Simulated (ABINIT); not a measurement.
# NaHO (R3m): G0W0 in ABINIT against the exchange cutoff, part 2 of 2

How does the gap of NaHO (R3m) converge in the exchange cutoff?

ABINIT 10.8.3; LDA and many-body steps on it, plane waves. Known limits of the many-body steps: not at the basis limit; coarse k mesh.

So far. Step 2 (Screening, 4×4×4 mesh, 21 bands, screening to 106.1 eV): Local fields lower ε∞ by 8 %. On a Γ-centred mesh this coarse the value itself is usually too large, while a short band sum pulls it down.

## Step 5: 15.2 Ha

Level of this step: G0W0 on LDA, plane waves, norm-conserving pseudopotentials (ABINIT).

The self-energy is evaluated for the states that the input lists, and the levels follow from it, in one-shot runs by the linearised quasiparticle equation.

The input, run.abi:

```
acell 3*1.0 Angstrom
rprim 
  1.905653384186 1.100229494321 2.540512334809
  -1.905653384186 1.100229494321 2.540512334809
  -0.000000000000 -2.200458988704 2.540512334782
ntypat 3
znucl 11 1 8
natom 3
typat 1 2 3
xred 
  0.014030000000 0.014030000000 0.014030000000
  0.613306000000 0.613306000000 0.613306000000
  0.485869000000 0.485869000000 0.485869000000
pp_dirpath "pseudos"
pseudos "Na.upf, H.upf, O.upf"
ecut 38
ngkpt 4 4 4
nshiftk 1
shiftk 0 0 0
kptopt 1
chksymbreak 0
istwfk *1
occopt 1
irdwfk 1
optdriver 4
nband 21
gwcalctyp 0
ecutsigx 15.2
symsigma 1
nkptgw 1
kptgw 
  0.0000000000 0.0000000000 0.0000000000
bdgw 
  7 11
ecuteps 3.9
irdscr 1
ppmodel 1
indata_prefix "in"
outdata_prefix "out"
tmpdata_prefix "tmp"
```

On the command line:

```console
> OMP_NUM_THREADS=1 mpirun -n 4 abinit run.abi > log
```

The program printed:

```text
.Version 10.8.3 of ABINIT. v10.8.2 released Aug 2026.

 Symmetries : space group R3 m (#160); Bravais hR (rhombohedral)
[... echo of the input left out ...]
== DATASET  1 ==================================================================
-   mpi_nproc: 4, omp_nthreads: 1 (-1 if OMP is not activated)

--- !DatasetInfo
iteration_state: {dtset: 1, }
dimensions: {natom: 3, nkpt: 13, mband: 21, nsppol: 1, nspinor: 1, nspden: 1, mpw: 2428, }
cutoff_energies: {ecut:  38.0, pawecutdg:  -1.0, }
[...]
9   2.373 -10.279  -5.674  -2.419   0.865  -0.156  -8.389   1.891   4.263
       10  12.151  -7.750  -2.326  -2.857   0.864  -0.157  -5.531   2.219  14.370
       11  12.151  -7.750  -2.326  -2.857   0.864  -0.157  -5.531   2.219  14.370

== END DATASET(S) ==============================================================
================================================================================

 -outvars: echo values of variables after computation  --------
           etotal      0.0000000000E+00
            nband          21
             nkpt          13
          spgroup         160
 [... the other variables as echoed above ...]

 Calculation completed.
```

The job ended after 3.6 s (4 MPI ranks of Arm Neoverse N1, shared host; peak memory 0.33 GiB; 14 s of CPU time).

Numbers from this step:

| Quantity | Value |
| --- | --- |
| G0W0 gap on the points computed | 5.97 eV |
| starting gap on the mesh | 3.075 eV |
| k of the valence top | 0, 0, 0 |
| k of the conduction bottom | 0, 0, 0 |
| least direct G0W0 gap on the computed points | 5.97 eV |

The gap on the mesh goes from 3.07 eV to 5.97 eV, a correction of +2.90 eV.

## Step 6: 26.6 Ha

Edit run.abi of step 5 so:

```diff
@@ -27,3 +27,3 @@
 gwcalctyp 0
-ecutsigx 15.2
+ecutsigx 26.6
 symsigma 1
```

The program printed:

```text
.Version 10.8.3 of ABINIT. v10.8.2 released Aug 2026.

 Symmetries : space group R3 m (#160); Bravais hR (rhombohedral)
[... echo of the input left out ...]
== DATASET  1 ==================================================================
-   mpi_nproc: 4, omp_nthreads: 1 (-1 if OMP is not activated)

--- !DatasetInfo
iteration_state: {dtset: 1, }
dimensions: {natom: 3, nkpt: 13, mband: 21, nsppol: 1, nspinor: 1, nspden: 1, mpw: 2428, }
cutoff_energies: {ecut:  38.0, pawecutdg:  -1.0, }
[...]
9   2.373 -10.279  -5.718  -2.419   0.865  -0.156  -8.427   1.852   4.225
       10  12.151  -7.750  -2.330  -2.857   0.864  -0.157  -5.535   2.215  14.367
       11  12.151  -7.750  -2.330  -2.857   0.864  -0.157  -5.535   2.215  14.367

== END DATASET(S) ==============================================================
================================================================================

 -outvars: echo values of variables after computation  --------
           etotal      0.0000000000E+00
            nband          21
             nkpt          13
          spgroup         160
 [... the other variables as echoed above ...]

 Calculation completed.
```

Elapsed: 3.9 s, on 4 MPI ranks; peak memory 0.42 GiB.

This step gave:

```
G0W0 gap on the points computed              : 6.039 eV
starting gap on the mesh                     : 3.075 eV
k of the valence top                         : 0, 0, 0
k of the conduction bottom                   : 0, 0, 0
least direct G0W0 gap on the computed points : 6.039 eV
```

Against the run before, the gap moves by +0.069 eV.

## Step 7: 38 Ha

Edit run.abi of step 6 so:

```diff
@@ -27,3 +27,3 @@
 gwcalctyp 0
-ecutsigx 26.6
+ecutsigx 38
 symsigma 1
```

The program printed:

```text
.Version 10.8.3 of ABINIT. v10.8.2 released Aug 2026.

 Symmetries : space group R3 m (#160); Bravais hR (rhombohedral)
[... echo of the input left out ...]
== DATASET  1 ==================================================================
-   mpi_nproc: 4, omp_nthreads: 1 (-1 if OMP is not activated)

--- !DatasetInfo
iteration_state: {dtset: 1, }
dimensions: {natom: 3, nkpt: 13, mband: 21, nsppol: 1, nspinor: 1, nspden: 1, mpw: 2428, }
cutoff_energies: {ecut:  38.0, pawecutdg:  -1.0, }
[...]
9   2.373 -10.279  -5.721  -2.419   0.865  -0.156  -8.430   1.850   4.222
       10  12.151  -7.750  -2.331  -2.857   0.864  -0.157  -5.536   2.215  14.366
       11  12.151  -7.750  -2.331  -2.857   0.864  -0.157  -5.536   2.215  14.366

== END DATASET(S) ==============================================================
================================================================================

 -outvars: echo values of variables after computation  --------
           etotal      0.0000000000E+00
            nband          21
             nkpt          13
          spgroup         160
 [... the other variables as echoed above ...]

 Calculation completed.
```

Elapsed: 4 s, on 4 MPI ranks; peak memory 0.4 GiB.

This step gave:

| Quantity | Value |
| --- | --- |
| G0W0 gap on the points computed | 6.050 eV |
| starting gap on the mesh | 3.075 eV |
| k of the valence top | 0, 0, 0 |
| k of the conduction bottom | 0, 0, 0 |
| least direct G0W0 gap on the computed points | 6.050 eV |

Against the run before, the gap moves by +0.011 eV.

## Step 8: Side by side

Times are wall times on 4 MPI ranks of Arm Neoverse N1, shared host, good to a factor of about two. A run's time includes the screening step that it read.

```csv
run,mesh,bands,screening cutoff (eV),DFT gap (eV),gap on the mesh (eV),direct (eV),ε∞ used,time
3.8 Ha,4×4×4,21,106.1,3.075,5.207,5.207,2.33,15 s
7.6 Ha,4×4×4,21,106.1,3.075,5.735,5.735,2.33,15 s
15.2 Ha,4×4×4,21,106.1,3.075,5.970,5.970,2.33,15 s
26.6 Ha,4×4×4,21,106.1,3.075,6.039,6.039,2.33,15 s
38 Ha,4×4×4,21,106.1,3.075,6.050,6.050,2.33,15 s
```

## Step 9: What came out

| Item | Value |
| --- | --- |
| 3.8 Ha | 5.207 eV |
| 7.6 Ha | 5.735 eV |
| 15.2 Ha | 5.970 eV |
| 26.6 Ha | 6.039 eV |
| 38 Ha | 6.050 eV |
| known limits | not at the basis limit; coarse k mesh |

**Reading.** The setting moved: exchange cutoff. From 3.8 Ha to 38 Ha the gap moves by +0.84 eV. The last step still moves it by +0.011 eV. Bands and screening cutoff are coupled, so a series along one setting does not show full convergence. Below the screening cutoff the correlation part is cut too. Bands and cutoff are finite, so the gap is not at the basis limit. The miss can reach some tenths of an eV and take either sign; the mesh is an error of its own. In the G0W0 runs levels were corrected at 1 k point alone, so a gap called «on the mesh» is the least over those, and an edge elsewhere would be missed. The 4×4×4 mesh is coarse for this cell, which bears on the long-range parts of exchange and screening.

[Paths, hosts, dates, memory and timing lines, banners, echoed tables and standing remarks are left out of the program output.]

[Logs are printed without paths, hosts, clocks, repeated set-up lines and the standing remarks that a program may print on its own settings, such as how far it seeks lower states.]

[Runs of the session that timed out or met a known fault of the program may be left out.]

[Hosts, paths, dates, database ids (printed as entryN), source tags and the programs' standing remarks are cut or masked in the printed files.]

[G0W0 gaps are taken among the corrected bands and points alone; a level outside them can change the order at an edge.]

[Where the unnamed code stands beside ABINIT at settings called matched, ABINIT's density can come from a denser mesh and the files from another edition; pairs whose starting gaps differed by over 0.03 eV were left out, so agreement reads better than it is.]
